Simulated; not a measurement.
**Functionals, potentials and the resistivity of LaB6 (Pm-3m)**

How much do the functional and the lattice constant change phonon scattering in LaB6 (Pm-3m)? The first relaxation steps of the session are not shown, so no cell shown is the starting entry, unless a step says so.

Main program and level: unnamed code; DFT PBE, scalar-relativistic, plane waves, PAW; PAW set soft_1, in the first sound run; inputs show where later runs differ.

The experiments to compare with:

“Screened moments and extrinsic in-gap states in samarium hexaboride” (2018, pmc:5906653) quotes from earlier work for LaB6 (literature value): Sommerfeld coefficient γ (Sommerfeld constant of non-magnetic analog) 2 mJ/(mol K²).

## Step 1: The cell after earlier relaxation steps

Symmetry: Pm-3m, No. 221, cubic system. The conventional cell has a = 4.155 Å, b = 4.155 Å, c = 4.155 Å, α = 90.00°, β = 90.00°, γ = 90.00°. La has 24 B at 3.05 Å nearest. Nearest to B lie 6 B at 1.66 to 2.49 Å and 4 La at 3.05 Å. Farther neighbours are not listed.

## Step 2: Relaxing tightly for phonons

Residual forces and stress shift phonon frequencies, so the cell is relaxed again, with tight thresholds and the mesh and smearing of this input. Earlier relaxation steps are not shown.

input.yaml

```yaml
crystal:
  lattice:
    - [4.1546086034, 0.0, 0.0]
    - [0.0, 4.1546086034, 0.0]
    - [0.0, 0.0, 4.1546086034]
  atoms:
    - { symbol: La, position: [0.0, 0.0, 0.0] }
    - { symbol: B, position: [0.1997557162, 0.5, 0.5] }
    - { symbol: B, position: [0.5, 0.1997557162, 0.5] }
    - { symbol: B, position: [0.8002442838, 0.5, 0.5] }
    - { symbol: B, position: [0.5, 0.8002442838, 0.5] }
    - { symbol: B, position: [0.5, 0.5, 0.1997557162] }
    - { symbol: B, position: [0.5, 0.5, 0.8002442838] }
kpoints:
  mp_grid: { grid: [6, 6, 6] }
hamiltonian:
  xc: pbe
  pseudopotentials: { kind: paw, paw: { folder: soft_1 } }
scf:
  occupations: { method: methfessel_paxton, width: 0.2 }
output:
  forces: true
  stress: true
  eigenvalues: true
relax:
  adjacent_minimum: "off"
  f_tol: 0.001
  max_steps: 60
  cell: { stress_tol: 0.01 }
```

Command:

```sh
dft run input.yaml --threads 8 --pin off --max-ram 20480MiB --backend cpu --events-out ev --progress --plain --runs-dir out
```

Numbers of over 12 decimals in the logs are rounded to 6 here.

Log:

```text
[the first part of the log is left out]
--- Forces (eV/Å), atoms counted from 1 ---
  atom   1  La    -0.00000000     0.00000000    -0.00000000
  atom   2  B     -0.00008153    -0.00000000     0.00000000
  atom   3  B     -0.00000000    -0.00008153    -0.00000000
  atom   4  B      0.00008153     0.00000000    -0.00000000
  atom   5  B      0.00000000     0.00008153     0.00000000
  atom   6  B      0.00000000     0.00000000    -0.00008153
  atom   7  B     -0.00000000    -0.00000000     0.00008153
  max |Σ_I F_I| component: 1.22e-17 eV/Å
--- Stress (GPa, compression-positive) ---
        0.001517      -0.000000       0.000000
       -0.000000       0.001517      -0.000000
        0.000000      -0.000000       0.001517
  P = ⅓ Tr σ = 0.0015 GPa (0.015 kbar)
--- Band table (eV; the first three rows and the last of 20) ---
  k-point 0: bands = ["-20.9659", "-4.6928", "-4.6928", "-4.6928", "-3.4403", "4.1852", "4.5549", "4.5549", "4.5549", "5.1272", "5.1272", "10.2293", "10.2293", "10.2293", "12.2854", "12.2854", "12.2854", "13.5977", "13.5977", "13.8626", "14.0353", "14.0353"]
  k-point 1: bands = ["-20.9598", "-4.9506", "-4.6727", "-4.6727", "-3.1638", "3.0272", "4.5401", "4.5401", "4.7594", "5.2342", "6.4708", "9.5916", "9.5916", "10.3145", "11.2764", "12.9753", "12.9753", "13.6273", "13.9004", "13.9710", "14.0681", "14.0681"]
  k-point 2: bands = ["-20.9475", "-5.3228", "-4.6318", "-4.6318", "-2.7156", "1.9167", "4.4999", "4.4999", "5.1127", "5.4833", "8.1079", "8.8816", "8.8816", "10.1019", "10.5025", "13.5416", "13.5416", "13.5845", "14.0472", "14.0936", "14.1421", "14.1421"]
  k-point 19: bands = ["-20.8952", "-4.9727", "-4.9727", "-4.9727", "-2.5875", "2.0669", "2.0669", "2.0669", "7.3853", "7.3853", "7.3853", "9.6942", "9.6942", "9.6942", "13.5109", "13.7870", "13.7870", "13.7870", "13.8024", "13.8024", "13.8024", "16.4373"]
--- Relaxed structure (3 steps of the walk, 3 accepted, 1 SCFs on fresh bases) ---
  F+E_penalty+E_count = -7189.71890031 eV   max|allowed force component| = 8.153e-5 eV/Å   (the final SCF, on the basis selected at the relaxed cell)
  cell:  # Å, volume = 71.7112 Å³
    - [4.154597, 0, 0]
    - [0, 4.154597, 0.0]
    - [0, 0.0, 4.154597]
  atoms:
    - { symbol: La, position: [0, 0, 0] }
    - { symbol: B, position: [0.199776, 0.5, 0.5] }
    - { symbol: B, position: [0.5, 0.199776, 0.5] }
    - { symbol: B, position: [0.800224, 0.5, 0.5] }
    - { symbol: B, position: [0.5, 0.800224, 0.5] }
    - { symbol: B, position: [0.5, 0.5, 0.199776] }
    - { symbol: B, position: [0.5, 0.5, 0.800224] }
```

Elapsed: 1.5 s, on 8 threads of Arm Neoverse V2, shared host; peak memory 0.43 GiB.

Little changed from the start: no atom moved by 0.005 Å and no cell edge by 0.1 %.

This step gave:

```
pressure          : 0.001517 GPa
volume per atom   : 10.24 Å³/atom
metallic on mesh  : yes
gap on the k-mesh : 0 eV
```

The largest force is now 8.2e-5 eV/Å and the largest stress component 0.0015 GPa.

## Step 3: Tight relaxation (LDA, PAW)

The cell is relaxed at this level, with tight thresholds.

This step: DFT LDA, scalar-relativistic, plane waves, PAW; PAW set soft_1.

Edit input.yaml of step 2 so:

```diff
@@ -16,4 +16,4 @@
 hamiltonian:
-  xc: pbe
-  pseudopotentials: { kind: paw, paw: { folder: soft_1 } }
+  xc: lda
+  pseudopotentials: { kind: paw, paw: { folder: soft_1 }, xc_functional: pbe }
 scf:
```

Log:

```text
[the first part of the log is left out]
--- Forces (eV/Å), atoms counted from 1 ---
  atom   1  La    -0.00000000     0.00000000    -0.00000000
  atom   2  B      0.00002320     0.00000000     0.00000000
  atom   3  B      0.00000000     0.00002320     0.00000000
  atom   4  B     -0.00002320     0.00000000    -0.00000000
  atom   5  B     -0.00000000    -0.00002320    -0.00000000
  atom   6  B     -0.00000000    -0.00000000     0.00002320
  atom   7  B      0.00000000     0.00000000    -0.00002320
  max |Σ_I F_I| component: 9.25e-18 eV/Å
--- Stress (GPa, compression-positive) ---
       -0.000381      -0.000000       0.000000
       -0.000000      -0.000381      -0.000000
        0.000000      -0.000000      -0.000381
  P = ⅓ Tr σ = -0.0004 GPa (-0.004 kbar)
--- Band table (eV; the first three rows and the last of 20) ---
[...]
--- Relaxed structure (6 steps of the walk, 6 accepted, 2 SCFs on fresh bases) ---
[...]
cell:  # Å, volume = 68.8205 Å³
    - [4.098007, 0, 0]
    - [0, 4.098007, 0.0]
    - [0, 0.0, 4.098007]
  atoms:
    - { symbol: La, position: [0, 0, 0] }
    - { symbol: B, position: [0.199862, 0.5, 0.5] }
    - { symbol: B, position: [0.5, 0.199862, 0.5] }
    - { symbol: B, position: [0.800138, 0.5, 0.5] }
    - { symbol: B, position: [0.5, 0.800138, 0.5] }
    - { symbol: B, position: [0.5, 0.5, 0.199862] }
    - { symbol: B, position: [0.5, 0.5, 0.800138] }
```

Run time: 3 s. Hardware: 8 threads; peak memory 0.43 GiB; 17 s of CPU time.

Step by step:

```
step  energy less that of the first step (eV)  largest force component (eV/Å)  pressure (GPa)  volume (Å³)
   1                                   0.0000                          0.1759           -7.33        71.71
   2                                  -0.0633                          0.2411           -2.09        69.55
   3                                  -0.0706                          0.0918           -0.01        68.82
   4                                  -0.0710                          0.0137            0.03        68.83
   5                                  -0.0710                          0.0000            0.00        68.84
   6                                  -0.0685                          0.0008           -0.06        68.84
   7                                  -0.0685                          0.0000            0.00        68.82
   8                                  -0.0685                          0.0000            0.00        68.82
```

The log counts 2 steps on a newly chosen plane-wave basis, not all of them marked here; energy and pressure can jump at such steps.

```
conventional cell, symmetrised  before  after  change
                         a (Å)   4.155  4.098  -1.4 %
                         b (Å)   4.155  4.098  -1.4 %
                         c (Å)   4.155  4.098  -1.4 %
              volume (Å³/atom)   10.24   9.83  -4.0 %
```

This step gave:

```yaml
pressure: -3.81e-4 GPa
volume_per_atom: 9.832 Å³/atom
```

The largest force is now 2.3e-5 eV/Å and the largest stress component 3.8e-4 GPa, small enough for phonons.

## Step 4: Resistivity: LDA at its own relaxed cell

The functional sets the lattice constant, the bands and the force constants.

input.yaml

```yaml
crystal:
  lattice:
    - [4.0980065433, 0.0, 0.0]
    - [0.0, 4.0980065433, 0.0]
    - [0.0, 0.0, 4.0980065433]
  atoms:
    - { symbol: La, position: [0.0, 0.0, 0.0] }
    - { symbol: B, position: [0.1998622865, 0.5, 0.5] }
    - { symbol: B, position: [0.5, 0.1998622865, 0.5] }
    - { symbol: B, position: [0.8001377135, 0.5, 0.5] }
    - { symbol: B, position: [0.5, 0.8001377135, 0.5] }
    - { symbol: B, position: [0.5, 0.5, 0.1998622865] }
    - { symbol: B, position: [0.5, 0.5, 0.8001377135] }
kpoints:
  mp_grid: { grid: [6, 6, 6] }
hamiltonian:
  xc: lda
  pseudopotentials: { kind: paw, paw: { folder: soft_1 }, xc_functional: pbe }
scf:
  occupations: { method: methfessel_paxton, width: 0.2 }
output:
  eigenvalues: true
phonons:
  method: dfpt
  qmesh: [2, 2, 2]
  temperatures: { t_max: 1000, t_step: 50 }
  qpath:
    path:
      - [[0.0, 0.0, 0.0], [0.0, 0.5, 0.0], [0.5, 0.5, 0.0], [0.0, 0.0, 0.0], [0.5, 0.5, 0.5], [0.0, 0.5, 0.0]]
      - [[0.5, 0.5, 0.5], [0.5, 0.5, 0.0]]
    npoints: 10
  electrical_resistivity:
    mesh: [8, 8, 8]
    temperatures: [20.0, 50.0, 80.0, 100.0, 150.0, 200.0, 273.0, 300.0, 400.0, 500.0, 600.0, 800.0]
  superconductivity: { mesh: [8, 8, 8], eliashberg_equations: false }
```

Log:

```text
[...]
Crystal: 7 atoms, lattice volume = 68.821 Å³
Basis set: ecut = 420 eV, 1357 PW (Γ), exchange–correlation on 60×60×60 points (8 copies of the dense FFT grid, shifted against one another)
Bands: 22, of which v1, the nominal top of the filled ones, is band 15 counted from 1 (14 counted from 0)
Symmetry: 48 space group operations
k-points: 20 of 216
[...]
SCF iter   1: F=—  HF=-6981.567673 eV  |F-HF|=—  |Δ(HF+E_count)|=         —  Δρ=7.70e-2  dr2=8.15e0  ethr=3.10e-3  ⟨swp⟩=5.0  Hψ=2071  notcnv=0
[...]
SCF iter  11: F=-6978.951558 eV  HF=-6978.951558 eV  |F-HF|=9.09e-13  |Δ(HF+E_count)|=  7.28e-12  S|Δr|=    0.00e0  Δρ=1.02e-8  dr2=1.22e-13  ethr=1.00e-12  ⟨swp⟩=12.3  Hψ=2596  notcnv=0
SCF 1 converged in 11 iterations: F = -6978.951558 eV  dr2 = 1.22e-13
[...]
phonons: the bands overlap, so this run is a metal and interpolates without the dipole-dipole term. If the crystal is really an insulator or semiconductor, its LO-TO splitting is missing
NSCF: frozen V_eff on 20 k-points
[...]
DFPT response loops at q = (0, 0, 0) (fractional): preconditioner auto → Kerker (q_TF=auto, 2.362 Å⁻¹) (partly filled bands, converged f_vac=0.000); β = 1.00, the filter's whole step (`scf.mixing.beta` (0.50) is not read by the response loops under this deck's `scf.mixing.preconditioner`; to damp them name `kerker` or `kerker_dos`, under which they read `scf.mixing.beta`, and type it under 1.00, their step now; both keys bind the ground state too); Broyden in place of MSR1
[...]
SCF iter   1: F=—  HF=-6981.567673 eV  |F-HF|=—  |Δ(HF+E_count)|=         —  Δρ=7.70e-2  dr2=8.15e0  ethr=3.10e-3  ⟨swp⟩=5.0  Hψ=2071  notcnv=0
[...]
SCF iter  11: F=-6978.951558 eV  HF=-6978.951558 eV  |F-HF|=6.37e-12  |Δ(HF+E_count)|=  6.37e-12  S|Δr|=    0.00e0  Δρ=1.01e-8  dr2=1.15e-13  ethr=1.00e-12  ⟨swp⟩=2.2  Hψ=815  notcnv=0
SCF 2 converged in 11 iterations: F = -6978.951558 eV  dr2 = 1.15e-13
[...]
SCF converged after 11 iterations
Stability not checked: this state was not tested for a lower state beside it, because cold or Methfessel-Paxton smearing, or corrected tetrahedra, fill the levels in a way that the test cannot read (fill_not_monotonic; see scf.lower_state_search)
Free energy (F): -6978.951558 eV
[...]
Internal energy: -6978.949352 eV  (E = F + TS)
E sigma→0 (E₀):  -6978.951006 eV
Entropy (-TS):   -0.002206 eV (-0.315 meV/atom)
Fermi energy:    12.366109 eV
[...]
--- Band table (eV; the first three rows and the last of 20) ---
  k-point 0: bands = [... 11 lower, 10.4521, 10.4521, 10.4521, 12.5375, 12.5375, 12.5375, 13.9470, 13.9470, ... 3 higher]
  k-point 1: bands = [... 11 lower, 9.8026, 9.8026, 10.5395, 11.5002, 13.2671, 13.2671, 13.9646, 14.2571, ... 3 higher]
  k-point 2: bands = [... 11 lower, 9.0966, 9.0966, 10.2721, 10.7326, 13.8868, 13.8868, 13.9128, 14.4121, ... 3 higher]
  k-point 19: bands = [... 11 lower, 9.9372, 9.9372, 9.9372, 13.8324, 14.1384, 14.1384, 14.1384, 14.1545, ... 3 higher]
--- Phonons (Γ-DFPT): 3 representative perturbations + reference (Σ response iterations 12) ---
  ASR residual: 6.737e-6 → 0.000e0 eV/Å²; symmetrization residual: 1.794e-8 eV/Å²
  ASR residual per site (eV/Å²): 6.74e-6 2.53e-6 2.53e-6 2.53e-6 2.53e-6 2.53e-6 2.53e-6
  Γ frequencies (cm⁻¹): 0.00 0.00 0.00 192.61 192.61 192.61 531.68 531.68 531.68 576.24 576.24 576.24 711.26 711.26 711.26 871.97 871.97 871.97 1142.96 1142.96 1302.86
--- Phonons (arbitrary-q DFPT): 4 irreducible q on the 2×2×2 mesh ---
  q = [0.0000, 0.0000, 0.0000] (star 1, of the zone-centre solve; hermiticity 9.29e-10, symmetrization 5.31e-14): -0.00 0.00 0.00 192.61 192.61 192.61 531.68 531.68 531.68 576.24 576.24 576.24 711.26 711.26 711.26 871.97 871.97 871.97 1142.96 1142.96 1302.86
  q = [0.0000, 0.0000, -0.5000] (star 3, 7 solved perturbations in 400 linear systems a pass and spin channel, the states on 80 of 216 k-point pairs; hermiticity 2.16e-9, symmetrization 1.86e-13): 101.29 101.29 106.82 257.65 257.65 429.07 429.07 465.82 533.62 570.73 570.73 573.21 714.38 731.55 731.55 825.18 916.92 916.92 1139.47 1169.51 1256.96
[...]
sum rule: each row above includes the acoustic sum rule's correction from the zone centre's row sums; it moved no ω² by more than (0.25 cm⁻¹)²
  mesh force constants: q→R imaginary residual 7.38e-19; ASR residual 6.737e-6 → 0.000e0 eV/Å²; symmetrization residual 4.974e-14 eV/Å²
  interpolated dispersion: 62 rows × 21 modes
  density of states and harmonic sums: on the 16×16×16 q-mesh, interpolated from the force constants of a 2×2×2 supercell (no non-analytic term)
  largest difference from the sums on the solved wave vectors: F 5.79e-2 eV, S 9.01e-5 and C_V 3.22e-5 eV/K
  zero-point energy: 0.797246 eV/cell   skipped modes (ω ≤ 0): 3   left out of the sums: 3.49e-5 of the cell's modes: C_V's classical limit lies that fraction below 3 k_B per atom; for a crystal, a wire or a layer, F and S can be off by more, and a phonons.interpolated_qmesh denser along its periods is the remedy for the sampling
--- Electrical resistivity: potentials and phonons of a 2×2×2 supercell ---
  scattering by harmonic phonons alone, with no dipole-dipole term; scattering by other electrons, impurities, surfaces and spin disorder is left out, and so is spin–orbit coupling
  the resistivity is that of a variational response, whose dependence on the energy is improved iteratively
  at the Fermi level of each mesh (of a tensor a third of its trace):
           mesh   spin    states/(eV spin)  plasma energy (eV)         λ      λ_tr    ħω_log (meV)
          8×8×8                     0.4683              4.4474    0.2134    0.2390          30.750
          4×4×4                     0.8814              3.7815    0.4192    0.4605          30.531
  resistivity on the deck's mesh, µΩ·cm:
     T (K)       trace/3  mesh converged            xx            yy            zz    lowest order   relaxation time
     20.00     5.6930e-3              no     5.6930e-3     5.6930e-3     5.6930e-3       1.4449e-2         5.7914e-3
     50.00     5.0535e-1              no     5.0535e-1     5.0535e-1     5.0535e-1       6.5101e-1         5.0398e-1
     80.00      1.4925e0              no      1.4925e0      1.4925e0      1.4925e0        1.6512e0          1.4677e0
    100.00      2.1745e0              no      2.1745e0      2.1745e0      2.1745e0        2.3438e0          2.1311e0
    150.00      3.9791e0              no      3.9791e0      3.9791e0      3.9791e0        4.2376e0          3.8838e0
    200.00      6.0912e0              no      6.0912e0      6.0912e0      6.0912e0        6.4880e0          5.9351e0
    273.00      9.7428e0              no      9.7428e0      9.7428e0      9.7428e0        1.0327e1          9.4907e0
    300.00      1.1213e1              no      1.1213e1      1.1213e1      1.1213e1        1.1848e1          1.0923e1
    400.00      1.6886e1              no      1.6886e1      1.6886e1      1.6886e1        1.7616e1          1.6453e1
    500.00      2.2523e1              no      2.2523e1      2.2523e1      2.2523e1        2.3274e1          2.1935e1
    600.00      2.7866e1              no      2.7866e1      2.7866e1      2.7866e1        2.8655e1          2.7113e1
    800.00      3.7572e1              no      3.7572e1      3.7572e1      3.7572e1        3.8566e1          3.6467e1
  mean free path at 20 K (of a tensor a third of its trace): 49404 nm by what each carries, 38416 by the Fermi surface alone
  Hall coefficient in a weak field at 20 K (a third of the trace): -4.212e-10 m³/C (as a tensor it moves by 7.0 % between the two finest meshes); by each state's relaxation time: -4.255e-10 m³/C; by a constant relaxation time: -3.551e-10 m³/C
[...]
the resistivity times a path that all electrons share, by the Fermi surface of the deck's mesh alone (a third of the trace): 2.187e-15 Ω·m²
  not converged in the mesh (λ; λ_tr; the resistivity at 20 K by 147.93 %; the resistivity at 50 K by 176.81 %; the resistivity at 80 K by 179.94 %; the resistivity at 100 K by 179.79 %; the resistivity at 150 K by 176.31 %; the resistivity at 200 K by 170.50 %; the resistivity at 273 K by 161.77 %; the resistivity at 300 K by 158.95 %; the resistivity at 400 K by 150.89 %; the resistivity at 500 K by 145.51 %; the r [...]
  vibrations of 8 cells: unjudged by the run; compare a larger repeat
  the changes of the potential over all sites missed a rigid shift's by 0.00 % (the site terms' by 0.01 %)
  at the force constants' own smearing the fine mesh and the k-points of their solves give squared frequencies that differ by 4.7 % of the larger at the most, at (0, 0, -0.5)
--- Superconductivity: potentials and phonons of a 2×2×2 supercell ---
  pairing by harmonic phonons, in the closed forms alone; spin fluctuations are left out, and so is spin–orbit coupling
           mesh         λ    ħω_log (meV)  μ* declared at (meV)
          8×8×8    0.2134          30.750               62.613
          4×4×4    0.4192          30.531               60.990
  λ by the species' shares of the modes' patterns: La 0.1131, B 0.1004
  transition temperature on the deck's mesh (K), isotropic and anisotropic, restricted to the Fermi surface (FSR) and over the full bandwidth (FBW), and the last with the density of states resolved in a narrower window:
        μ*   McMillan   Allen–Dynes      iso. FSR      iso. FBW    aniso. FSR    aniso. FBW  narrow window
      0.08      0.010         0.010             -             -             -             -              -
      0.10      0.001         0.001             -             -             -             -              -
      0.12      0.000         0.000             -             -             -             -              -
      0.13      0.000         0.000             -             -             -             -              -
      0.14      0.000         0.000             -             -             -             -              -
      0.16      0.000         0.000             -             -             -             -              -
      0.20          -             -             -             -             -             -              -
  not judged without the Eliashberg equations: between neighbouring meshes, the two finest first, λ moves by 96.38 %
  vibrations of 8 cells: unjudged by the run; compare a larger repeat
[...]
```

Run time: 3.7 min. Hardware: 8 threads; peak memory 5.4 GiB.

Reading the cycles: dr2 is the Hartree energy of the density residual (eV), the measure of convergence; HF is the Harris–Foulkes estimate of the energy, which meets the free energy F at convergence.

Numbers from this step:

| Property | Result |
| --- | --- |
| zero point energy | 0.7972 eV/cell |
| share of imaginary modes in the plain interpolation between solved wavevectors | 0 |
| highest frequency, solved or plainly interpolated | 1303 cm⁻¹ |
| Debye temperature (second moment) | 1296 K |
| resistivity at 300 K | 11.21 μΩ cm |
| coupling constant λ | 0.2134 |
| density of states at the Fermi level | 0.4683 states/eV a spin and cell |
| log mean phonon energy ħω_log | 30.75 meV |
| transport coupling constant λ_tr | 0.239, 0.239, 0.239 (xx, yy, zz) |
| Drude plasma energy | 4.447, 4.447, 4.447 eV (xx, yy, zz) |
| resistivity times mean free path | 21.87, 21.87, 21.87 × 10⁻¹⁶ Ω m² (xx, yy, zz) |
| second-moment phonon energy ħω₂ | 62.61 meV |

(Part 1 of 6 ends here.)

[Logs are printed without paths, hosts, clocks, repeated set-up lines and the standing remarks that a program may print on its own settings, such as how far it seeks lower states.]

[Hosts, paths, dates, database ids (printed as entryN), source tags and the programs' standing remarks are cut or masked in the printed files.]
